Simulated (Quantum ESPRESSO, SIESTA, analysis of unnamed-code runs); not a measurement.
# CaF2 (Fm-3m):K_Ca, a ladder of methods on one cell (SIESTA), part 2 of 3

Question: at which Fermi levels does K_Ca in CaF2 (Fm-3m) change its charge, and how much of the answer depends on the k-points? The model is a cell of 81 host atoms with 1 Ca taken out and 1 K put in.

SIESTA 5.4.2; SIESTA numerical-orbital DFT, PBEsol, DZP basis, PseudoDojo 0.4.1 potentials converted to PSML; charged supercells in a uniform background, point-charge correction with alignment at far sites.

So far. Step 2 (Band edges): The gap at this level is 6.52 eV.

## 3. Relaxing each charge state

Level of this step: SIESTA numerical-orbital DFT, PBEsol, DZP basis, PseudoDojo 0.4.1 potentials converted to PSML; relaxation of all atoms of a defect supercell (SIESTA).

Each state starts from the atoms near the defect displaced at random, so that no symmetry of the ideal site is imposed. An odd electron count needs spin polarisation, and the total moment is held fixed to keep the state apart from its neighbours in spin. Charge 0 is shown in full.

defect.fdf

```
SystemName                      KCa26F54
SystemLabel                     defect
NumberOfSpecies                 3
NumberOfAtoms                   81
%block ChemicalSpeciesLabel
  1   20 Ca
  2    9 F
  3   19 K
%endblock ChemicalSpeciesLabel
LatticeConstant                 1.0 Ang
%block LatticeVectors
     0.000474000     8.266131000     8.266131000
     8.266131000     0.000474000     8.266131000
     8.266131000     8.266131000     0.000474000
%endblock LatticeVectors
AtomicCoordinatesFormat         Fractional
%block AtomicCoordinatesAndAtomicSpecies
     0.000000000     0.000000000     0.000000000  1
     0.250000423     0.250000423     0.250000423  2
     0.083332910     0.083332910     0.083332910  2
     0.000000000     0.000000000     0.333333333  1
     0.250000423     0.250000423     0.583333757  2
     0.083332910     0.083332910     0.416666243  2
    -0.004570680     0.003658558     0.666148224  1
     0.250000423     0.250000423     0.916667090  2
     0.083332910     0.083332910     0.749999577  2
     0.000000000     0.333333333     0.000000000  1
     0.250000423     0.583333757     0.250000423  2
     0.083332910     0.416666243     0.083332910  2
     0.000000000     0.333333333     0.333333333  1
     0.251888924     0.578098094     0.584933571  2
     0.083332910     0.416666243     0.416666243  2
     0.000000000     0.333333333     0.666666667  1
     0.245175121     0.586714329     0.916742903  2
     0.083332910     0.416666243     0.749999577  2
     0.001337725     0.670835837    -0.003815716  1
     0.250000423     0.916667090     0.250000423  2
     0.083332910     0.749999577     0.083332910  2
     0.000000000     0.666666667     0.333333333  1
     0.244997002     0.918935440     0.585857139  2
     0.083332910     0.749999577     0.416666243  2
     0.005056764     0.664468650     0.664211738  1
     0.250000423     0.916667090     0.916667090  2
     0.079526641     0.748418992     0.754289346  2
     0.333333333     0.000000000     0.000000000  1
     0.583333757     0.250000423     0.250000423  2
     0.416666243     0.083332910     0.083332910  2
     0.331340493     0.004295700     0.329782368  1
     0.583333757     0.250000423     0.583333757  2
     0.416666243     0.083332910     0.416666243  2
     0.329470913     0.002900993     0.669676682  1
     0.583333757     0.250000423     0.916667090  2
     0.416666243     0.083332910     0.749999577  2
     0.335836070     0.330076850    -0.002740552  1
     0.583333757     0.583333757     0.250000423  2
     0.416666243     0.416666243     0.083332910  2
     0.333333333     0.333333333     0.333333333  1
     0.579223995     0.581888037     0.585068273  2
     0.416666243     0.416666243     0.416666243  2
     0.328364343     0.336381319     0.668245915  1
     0.583333757     0.583333757     0.916667090  2
     0.412922304     0.415949827     0.754690871  2
     0.333998380     0.670817992    -0.000495970  1
     0.583333757     0.916667090     0.250000423  2
     0.416666243     0.749999577     0.083332910  2
     0.338291662     0.666600949     0.330759496  1
     0.583333757     0.916667090     0.583333757  2
     0.417764865     0.745066425     0.417224337  2
     0.337583320     0.668002406     0.664629543  3
     0.583333757     0.916667090     0.916667090  2
     0.420252509     0.745206782     0.750476829  2
     0.666666667     0.000000000     0.000000000  1
     0.916667090     0.250000423     0.250000423  2
     0.749999577     0.083332910     0.083332910  2
     0.666666667     0.000000000     0.333333333  1
     0.916667090     0.250000423     0.583333757  2
     0.749999577     0.083332910     0.416666243  2
     0.666666667     0.000000000     0.666666667  1
     0.916667090     0.250000423     0.916667090  2
     0.749999577     0.083332910     0.749999577  2
     0.666666667     0.333333333     0.000000000  1
     0.916667090     0.583333757     0.250000423  2
     0.749999577     0.416666243     0.083332910  2
     0.666666667     0.333333333     0.333333333  1
     0.916667090     0.583333757     0.583333757  2
     0.749999577     0.416666243     0.416666243  2
     0.666567351     0.331933292     0.671508737  1
     0.916667090     0.583333757     0.916667090  2
     0.749999577     0.416666243     0.749999577  2
     0.666666667     0.666666667     0.000000000  1
     0.916667090     0.916667090     0.250000423  2
     0.749999577     0.749999577     0.083332910  2
     0.671045862     0.667795471     0.331275256  1
     0.916667090     0.916667090     0.583333757  2
     0.749999577     0.749999577     0.416666243  2
     0.664046208     0.671523870     0.664200858  1
     0.916667090     0.916667090     0.916667090  2
     0.749999577     0.749999577     0.749999577  2
%endblock AtomicCoordinatesAndAtomicSpecies
%block kgrid.MonkhorstPack
    1   0   0  0.25
    0   1   0  0.25
    0   0   1  0.25
%endblock kgrid.MonkhorstPack
XC.Functional                   GGA
XC.Authors                      PBEsol
PAO.BasisSize                   DZP
PAO.EnergyShift                 0.005 Ry
Mesh.Cutoff                     300 Ry
Spin                            polarized
%block DM.InitSpin
    17   0.200
    23   0.200
    27   0.200
    51   0.200
    52   0.200
%endblock DM.InitSpin
Spin.Fix                        true
Spin.Total                      1.0
OccupationFunction              FD
ElectronicTemperature           0.01 eV
MaxSCFIterations                150
SCF.MustConverge                true
SCF.Mixer.Method                Pulay
SCF.Mixer.Weight                0.1
SCF.Mixer.History               10
SCF.DM.Tolerance                3.0e-4
SCF.H.Tolerance                 3.0e-3 eV
WriteForces                     true
Charge.Mulliken                 end
SaveRho                         true
SaveElectrostaticPotential      true
Charge.Hirshfeld                end
Charge.Voronoi                  end
MD.TypeOfRun                    Broyden
MD.Steps                        90
MD.MaxForceTol                  0.04 eV/Ang
MD.MaxDispl                     0.15 Ang
WriteCoorStep                   true
AtomCoorFormatOut               Fractional
```

Started as:

```sh
$ OMP_NUM_THREADS=1 siesta defect.fdf > defect.out
```

Log:

```text
Version         : 5.4.2

                           ***********************
                           *  WELCOME TO SIESTA  *
                           ***********************

[...]
reinit: Reading from file defect.fdf

reinit: -----------------------------------------------------------------------
reinit: System Name: KCa26F54
reinit: -----------------------------------------------------------------------
reinit: System Label: defect
reinit: -----------------------------------------------------------------------

[...]
initatom: Reading input for the pseudopotentials and atomic orbitals ----------
Species number:   1 Atomic number:   20 Label: Ca
Species number:   2 Atomic number:    9 Label: F
Species number:   3 Atomic number:   19 Label: K

[... pseudopotential checks and orbital generation ...]

prinput: Basis input

PAO.BasisType split

%block ChemicalSpeciesLabel
    1   20 Ca                      # Species index, atomic number, species label
    2    9 F                       # Species index, atomic number, species label
    3   19 K                       # Species index, atomic number, species label
%endblock ChemicalSpeciesLabel

%block PAO.Basis                 # Define Basis set
# WARNING: This information might be incomplete!
Ca                    4                    # Species label, number of l-shells
 n=3   0   1                         # n, l, Nzeta
   3.400
   1.000
 n=4   0   2                         # n, l, Nzeta
   9.113      6.702
   1.000      1.000
 n=3   1   1                         # n, l, Nzeta
   3.897
   1.000
 n=4   1   1                         # n, l, Nzeta
   9.113
   1.000
F                     2                    # Species label, number of l-shells
 n=2   0   2                         # n, l, Nzeta
   3.462      2.100
   1.000      1.000
 n=2   1   2 P   1                   # n, l, Nzeta, Polarization, NzetaPol
   4.300      2.583
   1.000      1.000
K                     4                    # Species label, number of l-shells
 n=3   0   1                         # n, l, Nzeta
   3.714
   1.000
 n=4   0   2                         # n, l, Nzeta
  10.978      8.237
   1.000      1.000
 n=3   1   1                         # n, l, Nzeta
   4.378
   1.000
 n=4   1   1                         # n, l, Nzeta
  10.978
   1.000
%endblock PAO.Basis

prinput: ----------------------------------------------------------------------

coor:   Atomic-coordinates input format  =     Fractional

[...]
siesta: System type = bulk

initatomlists: Number of atoms, orbitals, and projectors:     81   945  1188

[... echo of the settings ...]

siesta: k-grid: Number of k-points = 1
siesta: k-points from Monkhorst-Pack grid
siesta: k-cutoff (effective) =     5.845 Ang
siesta: k-point supercell and displacements
siesta: k-grid:     1     0     0      0.250
siesta: k-grid:     0     1     0      0.250
siesta: k-grid:     0     0     1      0.250

diag: Algorithm                                     = D&C
diag: Absolute tolerance                            =  0.100E-15
diag: Orthogonalization factor                      =  0.100E-05

superc: Internal auxiliary supercell:     3 x     3 x     3  =      27
superc: Number of atoms, orbitals, and projectors:   2187  25515  32076

                     ====================================
                        Begin Broyden opt. move =      0
                     ====================================

[...]
superc: Internal auxiliary supercell:     3 x     3 x     3  =      27
superc: Number of atoms, orbitals, and projectors:   2187  25515  32076

outcell: Unit cell vectors (Ang):
        0.000474    8.266131    8.266131
        8.266131    0.000474    8.266131
        8.266131    8.266131    0.000474

outcell: Cell vector modules (Ang)   :   11.690075   11.690075   11.690075
outcell: Cell angles (23,13,12) (deg):     59.9962     59.9962     59.9962
outcell: Cell volume (Ang**3)        :   1129.5345
[...]
Initializing Density Matrix...

[...]
DM filled with atomic data (user-defined):

InitMesh: MESH = 100 x 100 x 100 = 1000000
InitMesh: Mesh cutoff (required, used) =   300.000   303.343 Ry

[...]
iscf     Eharris(eV)        E_KS(eV)     FreeEng(eV)     dDmax     Ef_up Ef_dn(eV) dHmax(eV)
   scf:    1   -64269.821777   -64346.731261   -64346.739410  0.496739-11.620455-11.819551  8.608663
[...]
scf:    2   -64367.470304   -64358.809569   -64358.821869  0.193841-11.101613-11.328853  8.493518
[...]
scf:    3   -64377.067490   -64370.663222   -64370.671960  0.201980-10.313043-10.576899  7.146957
[...]
scf:    4   -64375.742962   -64376.064089   -64376.073670  0.207227 -9.342451 -9.611357  5.285335
[...]
scf:    5   -64376.615331   -64376.370839   -64376.382565  0.050070 -9.382705 -9.639121  5.195512
[...]
scf:    6   -64370.957299   -64374.508684   -64374.508992  0.179476 -9.267260 -9.583079 11.954564
[...]
scf:    7   -64377.047469   -64376.074730   -64376.084749  0.158380 -9.354117 -9.596551  7.234791
[...]
scf:    8   -64374.030384   -64376.206712   -64376.216918  0.211286 -9.426519 -9.573012  7.793786
[...]
scf:    9   -64374.501710   -64375.433930   -64375.441427  0.059085 -9.407219 -9.559411 10.290339
[...]
scf:   11   -64378.626993   -64378.626996   -64378.632298  0.000171 -9.569639 -9.781412  0.004979
[...]
scf:   12   -64378.626995   -64378.626996   -64378.632298  0.000083 -9.569643 -9.781408  0.001171
     spin moment: {S} , |S| = {        0.0        0.0    1.00000 }     1.00000

SCF Convergence by DM+H criterion
[...]
SCF cycle converged after 12 iterations

[...]
siesta: E_KS(eV) =           -64378.6270

siesta: Atomic forces (eV/Ang):
     1    0.012826   -0.003181   -0.003954
     2    0.009943   -0.006870    0.002286
     3    0.009311   -0.012774   -0.007516
     4    0.003062   -0.016014   -0.002031
     5    0.001906   -0.007028    0.001528
     6   -0.001715   -0.013691   -0.001819
     7   -0.006404    0.004549   -0.001565
     8   -0.004177   -0.004102   -0.012289
     9    0.010531    0.006960   -0.000806
    10   -0.001809    0.001845   -0.007126
[...]
77   -0.001139   -0.019142    0.004116
    78    0.001346    0.000177    0.023467
    79    0.002240   -0.005701   -0.003573
    80    0.017838    0.004412    0.006380
    81    0.015095    0.005197   -0.009974
   Tot   -0.074264   -0.008335    0.002260
   Max    0.033716
   Res    0.009670    sqrt( Sum f_i^2 / 3N )
   Max    0.033716    constrained

Stress tensor Voigt[x,y,z,yz,xz,xy] (kbar):       -6.21       -6.17       -6.18       -0.15       -0.17       -0.15
[...]
outcoor: Relaxed atomic coordinates (fractional):
   -0.00049488    0.00044734    0.00032084   1       1  Ca
    0.24987722    0.25003754    0.25018144   2       2  F
    0.08260659    0.08342518    0.08370684   2       3  F
   -0.00013534    0.00016489    0.33323871   1       4  Ca
    0.24964166    0.25021645    0.58332693   2       5  F
    0.08173796    0.08472588    0.41519558   2       6  F
   -0.00180753    0.00162284    0.66667864   1       7  Ca
    0.24816358    0.24875193    0.91828206   2       8  F
    0.08145365    0.08482415    0.75170141   2       9  F
   -0.00041544    0.33321633    0.00039486   1      10  Ca
    0.25029826    0.58326092    0.24987381   2      11  F
    0.08177841    0.41568267    0.08440604   2      12  F
   -0.00001942    0.33360098    0.33346029   1      13  Ca
    0.24469900    0.57726310    0.57745960   2      14  F
    0.08339325    0.41677856    0.41648385   2      15  F
   -0.00023008    0.33367754    0.66631123   1      16  Ca
[...]
-0.00118244    0.66699503    0.00091208   1      19  Ca
[...]
0.00027224    0.66650560    0.33328202   1      22  Ca
[...]
-0.00098650    0.66652952    0.66647972   1      25  Ca
[...]
0.33365033   -0.00016034    0.00011141   1      28  Ca
[...]
0.33283550    0.66738317    0.66668666   3      52  K
[...]
0.66696967    0.33310830    0.33327937   1      67  Ca
[...]
0.66711343    0.33252369    0.66696817   1      70  Ca
[...]
0.66692802    0.66695456   -0.00028952   1      73  Ca
[...]
0.74996974    0.75024371    0.08321974   2      75  F
    0.66796157    0.66649972    0.33219645   1      76  Ca
    0.91539511    0.91794942    0.58175287   2      77  F
    0.75113614    0.75156350    0.41522929   2      78  F
    0.66793122    0.66678636    0.66651119   1      79  Ca
    0.91528127    0.91828158    0.91803875   2      80  F
    0.75020401    0.75019648    0.74960317   2      81  F

[...]
siesta: Final energy (eV):
siesta:  Band Struct. =  -13714.357675
siesta:       Kinetic =   33490.100113
siesta:       Hartree =   16640.899988
[...]
siesta:         Exch. =  -12441.117975
siesta:         Corr. =    -910.085591
[...]
siesta:   Exch.-corr. =  -13351.203566
siesta:  Ion-electron =  -66309.249424
siesta:       Ion-ion =  -34849.174107
[...]
siesta:         Total =  -64378.626996
siesta:      Fermi_up =      -9.569643
siesta:      Fermi_dn =      -9.781408

siesta: Stress tensor (static) (eV/Ang**3):
siesta:    -0.003874   -0.000095   -0.000109
siesta:    -0.000095   -0.003849   -0.000091
siesta:    -0.000109   -0.000091   -0.003859

siesta: Cell volume =       1129.534472 Ang**3

siesta: Pressure (static):
siesta:                Solid            Molecule  Units
siesta:           0.00004205          0.00003686  Ry/Bohr**3
siesta:           0.00386074          0.00338398  eV/Ang**3
siesta:           6.18558874          5.42173285  kBar

[...]
mulliken: Qtot =      324.000

[...]
mulliken: Qtot =      323.000

Mulliken Atomic Populations:
Atom #   charge [q] valence [e]      Sz [e]  Species
     1     1.299281    8.700719   -0.001086  Ca
     2    -0.650792    7.650792    0.001010  F
     3    -0.638734    7.638734    0.014578  F
     4     1.299396    8.700604   -0.001083  Ca
     5    -0.650434    7.650434    0.002052  F
     6    -0.642868    7.642868    0.012497  F
     7     1.303395    8.696605   -0.001767  Ca
     8    -0.641229    7.641229    0.013648  F
     9    -0.641454    7.641454    0.013504  F
    10     1.299531    8.700469   -0.001067  Ca
    11    -0.650137    7.650137    0.002109  F
    12    -0.642906    7.642906    0.012299  F
    13     1.298513    8.701487   -0.000495  Ca
    14    -0.599932    7.599932    0.073488  F
    15    -0.646458    7.646458    0.000337  F
    16     1.299666    8.700334   -0.000426  Ca
[...]
19     1.303736    8.696264   -0.001785  Ca
[...]
22     1.299736    8.700264   -0.000431  Ca
[...]
25     1.302539    8.697461   -0.001859  Ca
[...]
28     1.299606    8.700394   -0.000426  Ca
[...]
52     0.592982    8.407018   -0.009809  K
[...]
67     1.299938    8.700062   -0.001047  Ca
[...]
70     1.304268    8.695732   -0.001777  Ca
[...]
73     1.299872    8.700128   -0.000415  Ca
[...]
75    -0.650885    7.650885    0.001010  F
    76     1.303905    8.696095   -0.001766  Ca
    77    -0.641169    7.641169    0.013954  F
    78    -0.641181    7.641181    0.013727  F
    79     1.302301    8.697699   -0.001853  Ca
    80    -0.642384    7.642384    0.012660  F
    81    -0.650263    7.650263    0.002104  F
 Total     0.000000                1.000000

[...]
Job completed
```

The steps and moves of this run count from the displaced start.

Step by step:

```
step  energy less that of the first step (eV)  largest force (eV/Å)
   0                                   0.0000                1.6612
   1                                  -0.3083                1.2722
   2                                  -0.8038                0.3849
   3                                  -0.8793                0.2159
   4                                  -0.9274                0.0846
   5                                  -0.9392                0.0615
   6                                  -0.9448                0.0342
```

The atoms that moved most (Å):

```
atom      dx      dy      dz  length
 F41  -0.096   0.113   0.141   0.205
 F54   0.131   0.060   0.108   0.180
 F51  -0.061  -0.108   0.127   0.178
 F17   0.071   0.132  -0.080   0.170
 F45  -0.122   0.084  -0.061   0.160
 F14  -0.069  -0.121  -0.066   0.154
 F23   0.061  -0.080   0.116   0.154
 F27   0.075  -0.106  -0.052   0.140
```

Neighbours of K52 at the end:

```
atom  distance (Å)
 F54         2.550
 F23         2.550
 F17         2.550
 F51         2.552
 F27         2.552
 F14         2.553
 F41         2.554
 F45         2.554
```

Energies on the run's own zero. States near gap, by row:

```
spin  k  band  energy (eV)  filled by count
  up  0   320        -9.91                1
  up  0   321       -9.909                1
  up  0   322        -9.88                1
  up  0   323        -9.88                1
  up  0   324       -9.868                1
  up  0   325       -2.962                0
  up  0   326       -1.667                0
  up  0   327      -0.9822                0
  up  0   328      -0.9814                0
down  0   319        -9.85                1
down  0   320        -9.85                1
down  0   321       -9.823                1
down  0   322        -9.82                1
down  0   323        -9.82                1
down  0   324       -9.754                0
down  0   325       -2.958                0
down  0   326       -1.662                0
down  0   327      -0.9771                0
```

The states that were run, at one point at (¼, ¼, ¼), on 1 MPI rank of Arm Neoverse V1, shared host:

```
charge  moment (μB)    outcome  structures computed  largest displacement of a host atom from its site (Å)  lowest empty less highest filled level (eV)
    −1            0  converged                    8                                                   0.19                                         6.58
     0            1  converged                    7                                                   0.17                                         0.07
```

Against the host's sites the lattice moves most at charge −1 (0.19 Å); the smallest move among the states is 0.17 Å.

(Continued in part 3 of 3.)

[Logs are printed without paths, hosts, clocks, repeated set-up lines and the standing remarks that a program may print on its own settings, such as how far it seeks lower states.]

[Hosts, paths, dates, database ids (printed as entryN), source tags and the programs' standing remarks are cut or masked in the printed files.]

[For some hosts the program warned that the k-mesh of the response run may be too coarse for force constants and the static dielectric constant; such warnings are not shown here.]

[Charge tables in the logs are Mulliken or Hirshfeld populations, whose sizes and signs can differ; where basis functions stand at a vacancy, SIESTA counts their charge against the missing atom's valence.]

[In relaxation paths of CP2K, step 0 can be the structure after the first move, since the trajectory file begins there, and the last row can be the final structure solved once more.]

[This study's Quantum ESPRESSO runs used version 7.5.]
